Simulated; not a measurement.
# Charge state +1 of H_i (4-fold void) in MgH2 (P4_2/mnm), part 2 of 2

How does the lattice of MgH2 (P4_2/mnm) respond to H_i (4-fold void) at charge +1, and which states lie at the filling edge? The model is a cell of 72 host atoms with 1 H put in.

Plane-wave PAW DFT, PBEsol; relaxation and single points of a defect supercell at fixed charge in a uniform background.

So far. Step 2 (Relaxing the atoms, PBEsol): Among the atoms that came to bonding distance: H36–H73 0.79 Å (from 1.79).

**3. Single point on the relaxed structure**

Level of this step: plane-wave PAW DFT, PBEsol; single point of a charged defect supercell on the structure relaxed with PBEsol.

This run also reports how far each state near the gap is spread.

File qp1.point/input.yaml:

```yaml
crystal:
  checkpoint: "../qp1.relax_smeared.run"
  host: checkpoint
total_charge: 1
basis:
  ecutwfc: 420
  xc_grid: 2
hamiltonian:
  xc: pbesol
kpoints:
  mp_grid: { grid: [1, 1, 1] }
scf:
  occupations: { method: fermi_dirac, width: 0.01 }
  max_iter: 100
output:
  forces: true
  eigenvalues: true
  charged_corrections:
    epsilon: [4.16, 4.16, 4.21]
    static_epsilon: [11.89, 11.89, 8.5]
    defect_position: [0.25, 0.0, 0.75]
  eigenstates: { localisation: true }
  populations: true
  band_densities: [{ bands: [v1, v1] }, { bands: [c1, c1] }]
  write_density: true
  write_potential: true
  volumetric_format: npy
checkpoint:
  read: "../qp1.relax_smeared.run"
  write: "../qp1.point.run"
  compress: false
  write_wavefunctions: false
  write_every: 100000
```

Run with:

```console
$ dft run input.yaml --threads 4 --pin off --max-ram 7536MiB --backend cpu --events-out ev --progress --plain --runs-dir out
```

Numbers of over 12 decimals in the logs are rounded to 6 here.

The log of the run:

```text
[...]
crystal.checkpoint: the structure is that of <dir>, a `relax` run, at its step 13: its result, under pbesol at a charge of 1 e; 73 atoms read, 0 with a starting moment; crystal.structure_sha256 for this input is
[...]
Crystal: 73 atoms, lattice volume = 723.489 Å³
Basis set: ecut = 420 eV, 14111 PW (Γ), exchange–correlation on 120×120×128 points (8 copies of the dense FFT grid, shifted against one another)
Bands: 217, of which v1, the nominal top of the filled ones, is band 144 counted from 1 (143 counted from 0)
Symmetry: 1 space group operations
[...]
k-points: 1
[...]
SCF iter   1: F=—  HF=-46671.098734 eV  |F-HF|=—  |Δ(HF+E_count)|=         —  Δρ=5.36e-7  dr2=1.96e-9  ethr=2.14e-12  ⟨swp⟩=4.0  Hψ=511  notcnv=0
[...]
SCF iter   2: F=-46671.098734 eV  HF=-46671.098734 eV  |F-HF|=5.17e-10  |Δ(HF+E_count)|=  4.44e-10  Δρ=2.91e-7  dr2=6.77e-10  ethr=1.00e-12  ⟨swp⟩=5.0  Hψ=701  notcnv=0
SCF 1 converged in 2 iterations: F = -46671.098734 eV  dr2 = 6.77e-10
[...]
SCF converged after 2 iterations
Free energy (F): -46671.098734 eV
[...]
Internal energy: -46671.098734 eV  (E = F + TS)
E sigma→0 (E₀):  -46671.098734 eV
Fermi energy:    3.920443 eV
[...]
--- Forces (eV/Å), atoms counted from 1 ---
  atom   1  Mg     0.00245560     0.00084415     0.00003835
  atom   2  Mg     0.00102784    -0.00024261    -0.00029472
  [... 10 atoms left out ...]
  atom  13  Mg     0.00033961     0.00221389     0.00124655
  atom  14  Mg     0.00120033    -0.00045699     0.00017617
  [... 1 atom left out ...]
  atom  16  H     -0.00249784    -0.00304953    -0.00063647
  atom  17  H      0.00131953    -0.00297720     0.00130698
  [... 3 atoms left out ...]
  atom  21  H     -0.00308680     0.00183958    -0.00154008
  [... 9 atoms left out ...]
  atom  31  Mg     0.00183791     0.00056006    -0.00078610
  [... 1 atom left out ...]
  atom  33  H     -0.00248599     0.00333830     0.00206236
  [... 2 atoms left out ...]
  atom  36  H      0.00465903     0.00476956    -0.00077563
  [... 13 atoms left out ...]
  atom  50  Mg     0.00253560    -0.00089176    -0.00115564
  [... 22 atoms left out ...]
  atom  73  H     -0.00217335    -0.00395224    -0.00006111
  max |Σ_I F_I| component: 2.69e-6 eV/Å
[...]
F Makov-Payne    = n/a  (the rows are of the electrons' constant alone; dft place-levels tells what screens the charge)
[...]
--- Band table (eV) ---
[...]
--- Löwdin populations: 73 sites ---
  site symbol       q [e]
     0     Mg      8.5631
     1     Mg      8.5684
  [... 10 atoms left out ...]
    12     Mg      8.5660
    13     Mg      8.5684
  [... 1 atom left out ...]
    15      H      1.6744
    16      H      1.6652
  [... 3 atoms left out ...]
    20      H      1.6720
  [... 9 atoms left out ...]
    30     Mg      8.5652
  [... 1 atom left out ...]
    32      H      1.6720
  [... 2 atoms left out ...]
    35      H      1.0084
  [... 13 atoms left out ...]
    49     Mg      8.5623
  [... 22 atoms left out ...]
    72      H      1.0095
  spilling = 0.006708 (of n_electrons = 288.000000)
--- Band densities, each state counted as filled ---
  window                                       electrons  max residual (eV)  cut levels
  bands: [v1, v1]                               2.000000             1.6e-9           0
  bands: [c1, c1]                               2.000000             1.7e-5           0
```

It took 2.4 s on 4 threads of Arm Neoverse V2, shared host; peak memory 0.77 GiB.

States next to the filling edge at the first k-point, on the run's own zero (eigenstates.tsv). The participation number counts the atoms that a state is spread over, of 73; bands count from 0.

```
spin  band  energy (eV)  occupation  participation  largest share on  share
both   138        1.626        2.00           20.6               H24   0.10
both   139        1.636        2.00           14.1               H63   0.15
both   140        1.675        2.00           17.4               H33   0.08
both   141        1.691        2.00           19.3               H72   0.10
both   142        1.708        2.00           17.7               H66   0.09
both   143        1.718        2.00           19.1               H45   0.07
both   144        6.119        0.00           24.0               H36   0.12
both   145        6.685        0.00           32.5               H52   0.08
both   146        6.797        0.00           40.3               H36   0.06
both   147        6.826        0.00           34.6               Mg2   0.08
both   148        6.956        0.00           52.4               H45   0.04
```

Under PBEsol at the zone centre alone, the highest filled state is spread over 19 of 73 atoms, and the lowest empty one, 4.40 eV above it, is spread over 24 of 73 atoms.

Valence electrons by atom (Löwdin), nearest atoms first, with the excess over far atoms of the same element, which can also hold differences between inequivalent host sites (the log counts sites from 0):

```
atom  distance from the centre (Å)  electrons  excess
 H73                          1.42      1.010  -0.664
 H33                          1.73      1.672  -0.001
 H17                          1.74      1.665  -0.008
 H16                          1.82      1.674   0.001
 H36                          2.11      1.008  -0.665
Mg13                          2.38      8.566   0.007
Mg50                          2.38      8.562   0.003
Mg31                          2.59      8.565   0.006
```

Smooth density of the highest filled band in the ac plane at fractional y = 0.000, through the centre, with atoms of Mg within 0.45 Å of it.

Ten steps, logarithmic in the rise over the least value, from '0' (-0.01 × 1e-2 Å⁻³) to '9' (1.31 × 1e-2 Å⁻³), each cell a mean:
```
1111111112330633322111111
1111112346665312332211111
1111123568887521222221111
1111234679998631222221111
1111224578997521222221111
1111122457876412232211111
1111111234552422332211111
1111122233344633322111111
1111223456754632221111111
1111234678886421111111111
1111124689997522222111111
1111123579997424433211111
1223212468886335554211221
1234432235664257764212322
4345554322235567765213433
6456665443257668875223435
5456655432246668875223434
2345543223454457764213332
1233322357875246654212221
1122212578997424543211111
1111124689997522332111111
1111234678987421111111111
1111234567875522111111111
1111223345545732222111111
```
Columns run along a (9.0 Å), rows up along c (9.0 Å). Atoms in or near the plane, at fractional coordinates: Mg at (0.98, 0.02), Mg at (0.01, 0.33), Mg at (0.98, 0.65), Mg at (0.50, 0.00), Mg at (0.50, 0.33), Mg at (0.50, 0.67).

Smooth density of the lowest empty band in the ac plane at fractional y = 0.000, through the centre, with atoms of Mg within 0.45 Å of it.

Values in Å⁻³, 13 rows by 16 columns, each cell a mean:
```
0.001 0.010 0.023 0.025 0.017 0.007 0.001 0.000 0.000 0.000 0.003 0.005 0.006 0.003 0.001 0.000
0.001 0.024 0.065 0.059 0.032 0.012 0.002 0.000 0.001 0.000 0.002 0.004 0.003 0.001 0.000 0.001
0.002 0.025 0.067 0.060 0.033 0.012 0.002 0.000 0.001 0.000 0.002 0.004 0.003 0.001 0.000 0.001
0.001 0.011 0.025 0.027 0.018 0.007 0.001 0.000 0.000 0.000 0.003 0.005 0.005 0.003 0.001 0.000
0.000 0.003 0.007 0.008 0.006 0.003 0.001 0.000 0.000 0.001 0.003 0.007 0.008 0.007 0.003 0.001
0.000 0.000 0.002 0.003 0.003 0.002 0.000 0.000 0.000 0.000 0.003 0.006 0.009 0.008 0.004 0.001
0.000 0.000 0.001 0.003 0.003 0.002 0.001 0.000 0.000 0.000 0.002 0.004 0.006 0.005 0.003 0.000
0.000 0.001 0.002 0.004 0.004 0.004 0.002 0.000 0.000 0.000 0.001 0.003 0.004 0.003 0.002 0.000
0.000 0.001 0.003 0.005 0.005 0.005 0.003 0.000 0.001 0.000 0.001 0.002 0.003 0.002 0.001 0.000
0.000 0.001 0.002 0.004 0.005 0.004 0.002 0.000 0.000 0.000 0.001 0.003 0.004 0.003 0.001 0.000
0.000 0.000 0.001 0.003 0.003 0.002 0.001 0.000 0.000 0.000 0.002 0.004 0.006 0.005 0.003 0.000
0.000 0.000 0.002 0.003 0.003 0.002 0.000 0.000 0.000 0.000 0.003 0.006 0.008 0.008 0.004 0.001
0.000 0.003 0.006 0.008 0.006 0.003 0.001 0.000 0.000 0.001 0.003 0.007 0.008 0.007 0.004 0.001
```
Columns run along a (9.0 Å), rows up along c (9.0 Å). Atoms in or near the plane, at fractional coordinates: Mg at (0.98, 0.02), Mg at (0.01, 0.33), Mg at (0.98, 0.65), Mg at (0.50, 0.00), Mg at (0.50, 0.33), Mg at (0.50, 0.67).

Electrostatic potential energy in the ac plane at fractional y = 0.000, through the centre, with atoms of Mg within 0.45 Å of it. With pseudopotentials it is smooth inside the atoms' cores, unlike the true potential.

Values in eV, 13 rows by 16 columns, each cell a mean:
```
-18  -1   5   7   7   6  -1 -29 -41 -10   4   7   7   5  -3 -25
  2   3   3   6   7   7   5   2   0   4   7   8   8   7   5   2
  2   3   3   6   7   7   5   2   1   4   7   8   8   7   5   3
-16   0   5   7   7   6   0 -26 -38  -8   4   7   7   5  -3 -21
-45  -4   5   8   8   6  -3 -42 -56 -16   4   7   7   4 -12 -57
 -9   2   7   8   8   7   4  -4  -7   1   6   8   7   5   0 -13
  3   5   7   8   8   7   6   4   3   5   7   8   8   7   5   3
-19  -3   5   7   8   7   2 -12 -18  -2   5   8   8   7   3 -10
-64 -21   3   7   8   6  -4 -48 -62 -17   3   7   8   6  -2 -43
-23  -4   5   7   8   7   2 -14 -21  -3   5   8   8   7   2 -12
  2   5   7   8   8   7   6   4   3   5   7   8   8   7   5   3
 -7   3   7   8   8   7   4  -2  -5   2   6   8   7   6   0 -10
-44  -4   5   8   8   6  -3 -40 -54 -15   4   7   7   4 -12 -56
```
Columns run along a (9.0 Å; values clipped at the 3rd and 97th percentile), rows up along c (9.0 Å). Atoms in or near the plane, at fractional coordinates: Mg at (0.98, 0.02), Mg at (0.01, 0.33), Mg at (0.98, 0.65), Mg at (0.50, 0.00), Mg at (0.50, 0.33), Mg at (0.50, 0.67).

**4. A twin run**

The first relaxation is repeated from another random start, with a change in its input.

File qp1.try0/input.yaml:

```yaml
crystal:
  lattice:
    - [4.47718515, 0.0, 0.0]
    - [0.0, 4.47718515, 0.0]
    - [0.0, 0.0, 3.0077407]
  atoms:
    - { symbol: Mg, position: [0.5, 0.5, 0.5] }
    - { symbol: Mg, position: [0.0, 0.0, 0.0] }
    - { symbol: H, position: [0.69554375, 0.69554375, 0.0] }
    - { symbol: H, position: [0.80445625, 0.19554375, 0.5] }
    - { symbol: H, position: [0.30445625, 0.30445625, 0.0] }
    - { symbol: H, position: [0.19554375, 0.80445625, 0.5] }
  supercell: [2, 2, 3]
  defects: [{ interstitial: { symbol: H, position: [0.25, 0.0, 0.75] } }]
total_charge: 1
basis:
  ecutwfc: 420
  xc_grid: 2
hamiltonian:
  xc: pbesol
kpoints:
  mp_grid: { grid: [1, 1, 1] }
scf:
  occupations: { method: fermi_dirac, width: 0.01 }
  max_iter: 100
output:
  forces: true
  charged_corrections:
    epsilon: [4.16, 4.16, 4.21]
    static_epsilon: [11.89, 11.89, 8.5]
    defect_position: [0.25, 0.0, 0.75]
relax:
  f_tol: 0.2
  max_steps: 40
  random_displacement: { amplitude: 0.05, seed: 9267 }
```

The log of the run:

```text
[...]
Crystal: 73 atoms, lattice volume = 723.489 Å³
Basis set: ecut = 420 eV, 14111 PW (Γ), exchange–correlation on 120×120×128 points (8 copies of the dense FFT grid, shifted against one another)
Bands: 217, of which v1, the nominal top of the filled ones, is band 144 counted from 1 (143 counted from 0)
Symmetry: 1 space group operations
k-points: 1
[...]
SCF iter   1: F=—  HF=-46669.187117 eV  |F-HF|=—  |Δ(HF+E_count)|=         —  Δρ=1.24e-2  dr2=1.84e0  ethr=1.77e-3  ⟨swp⟩=6.0  Hψ=989  notcnv=0  defer=26
[...]
SCF iter   6: F=-46668.509942 eV  HF=-46668.509941 eV  |F-HF|=5.96e-7  |Δ(HF+E_count)|=   4.73e-6  Δρ=1.47e-5  dr2=1.75e-6  ethr=1.70e-8  ⟨swp⟩=2.0  Hψ=480  notcnv=0
SCF 1 converged in 6 iterations: F = -46668.509942 eV  dr2 = 1.75e-6
[...]
relax step   1: F+E_penalty+E_count = -46668.50994194 eV  Δ(F+E_penalty+E_count) = +0.000e0 eV  max|allowed force component| = 1.033e0 eV/Å  Δτ_max = 0.0000 Å  (6 SCF iters, dr2 threshold 1.00e-4 eV, accepted)
[...]
relax step   2: F+E_penalty+E_count = -46669.55770692 eV  Δ(F+E_penalty+E_count) = -1.048e0 eV  max|allowed force component| = 6.534e-1 eV/Å  Δτ_max = 0.1949 Å  (5 SCF iters, dr2 threshold 6.67e-5 eV, accepted)
[...]
relax step   5: F+E_penalty+E_count = -46670.22060578 eV  Δ(F+E_penalty+E_count) = +1.218e-1 eV  max|allowed force component| = 3.266e0 eV/Å  Δτ_max = 0.1951 Å  (4 SCF iters, dr2 threshold 1.00e-4 eV, rejected (line search))
[...]
atom  14  Mg    -0.00110409    -0.01367331     0.00980192
  [... 1 atom left out ...]
  atom  16  H      0.09681009     0.08531286     0.00220153
  atom  17  H      0.00510953     0.00402315    -0.00138260
  [... 3 atoms left out ...]
  atom  21  H     -0.00441115    -0.00106185     0.00081742
  [... 9 atoms left out ...]
  atom  31  Mg    -0.00538270     0.00908270    -0.00799379
  [... 1 atom left out ...]
  atom  33  H      0.00724469     0.00999527     0.01113607
  [... 2 atoms left out ...]
  atom  36  H     -0.00288884    -0.00025525     0.00274584
  [... 13 atoms left out ...]
  atom  50  Mg     0.02337451    -0.03455308    -0.03911387
  [... 22 atoms left out ...]
  atom  73  H     -0.08246590    -0.08112316     0.01147995
  max |Σ_I F_I| component: 4.04e-5 eV/Å
[...]
--- Band table (eV) ---
[...]
--- Relaxed structure (13 steps of the walk, 12 accepted, 0 SCFs on fresh bases) ---
  F+E_penalty+E_count = -46671.09618059 eV   max|allowed force component| = 9.681e-2 eV/Å
  atoms:
    - { symbol: Mg, position: [0.251383, 0.245389, 0.163473] }
    - { symbol: Mg, position: [-0.002188, -0.001153, -0.001329] }
    [... 10 atoms left out ...]
    - { symbol: Mg, position: [0.222610, 0.274852, 0.832249] }
    - { symbol: Mg, position: [-0.002407, -0.001131, 0.665412] }
    [... 1 atom left out ...]
    - { symbol: H, position: [0.422269, 0.130253, 0.829813] }
    - { symbol: H, position: [0.154703, 0.149418, 0.672621] }
    [... 3 atoms left out ...]
    - { symbol: H, position: [0.346837, 0.852490, -0.005092] }
    [... 9 atoms left out ...]
    - { symbol: Mg, position: [0.245579, 0.746025, 0.832068] }
    [... 1 atom left out ...]
    - { symbol: H, position: [0.346827, 0.851901, 0.668775] }
    [... 2 atoms left out ...]
    - { symbol: H, position: [0.095175, 0.900924, 0.831888] }
    [... 13 atoms left out ...]
    - { symbol: Mg, position: [0.520484, -0.024323, 0.649530] }
    [... 22 atoms left out ...]
    - { symbol: H, position: [0.360700, 0.068491, 0.829052] }
[key lines of the parts left out:]
SCF converged after 3 iterations
Free energy (F): -46671.096181 eV
Fermi energy:    3.915695 eV
```

Run time: 25 s. Hardware: 4 threads; peak memory 0.79 GiB.

What was changed: loose forces. The energy moves by 2.6 meV alone, so this change doesn't matter here.

From the caveats of place-levels on the PBEsol run of this state at the zone centre alone, each cut to its opening words:

- charge +1: it parts from the run at its places by a charge that spreads by about 2.2 Å along one vector (1.6 Å or more is wide), by the spins about the atoms, where the [...]
- charge +1: its only k-point is the zone centre, where a defect's energies can be off by tenths of an eV or more
- charge +1: its displacements don't fall off away from the defect: farther atoms stand 0.043 Å off the host's places

**5. What came out**

```
charge                                                                 : +1
total moment                                                           : none, the run has no spin polarisation
energy gained in the first finished relaxation of this state as set up : 2.73 eV, from the start as set up
largest displacement from the places given at the start                : 1.41 Å
neighbours of H73                                                      : H 0.79, Mg 2.23, Mg 2.33, Mg 2.34, H 2.45, H 2.45, H 2.46, H 2.46 Å
highest filled state at the first k-point                              : spread over 19 of 73 atoms
lowest empty state at the first k-point                                : 4.40 eV above it, spread over 24 of 73 atoms
```

**Reading.** At charge +1 the cell relaxes by 2.73 eV from its start (a figure that depends in part on that start) in its first finished relaxation; after the last one (PBEsol) atoms stand up to 1.41 Å from the places given at the start; at the first k-point the highest filled state is spread over 19 of 73 atoms and the lowest empty one lies 4.40 eV above it. place-levels (PBEsol) holds charge +1 at 0 μB, and puts (+1/−1) at 2.45 eV above the valence top, with a gap of 3.47 eV. The energy fell by 2.727 eV from the randomly displaced start; against the sites as typed, H73 ends farthest off, by 1.41 Å, once the mean shift is taken out. H73 ends 1.42 Å from where it was put, so the defect's name tells the start alone. Against a neutral run at the same places, place-levels reads the difference in charge as wide (2.17 Å where it is widest against the cell, wide from 1.55 Å); the carrier so read can be that of either run. What this leaves open: sampling at the zone centre alone can move energies of charged and open-shell states by tenths of an eV or more in cells of this size; the images are only 9.0 Å apart; PBEsol makes the gap too small and tends to spread out bound carriers.

[Logs are printed without paths, hosts, clocks, repeated set-up lines and the standing remarks that a program may print on its own settings, such as how far it seeks lower states.]

[Hosts, paths, dates, database ids (printed as entryN), source tags and the programs' standing remarks are cut or masked in the printed files.]

[A defect's name tells the site on which it was built; relaxed atoms can leave that site.]

[For some hosts the program warned that the k-mesh of the response run may be too coarse for force constants and the static dielectric constant; such warnings are not shown here.]
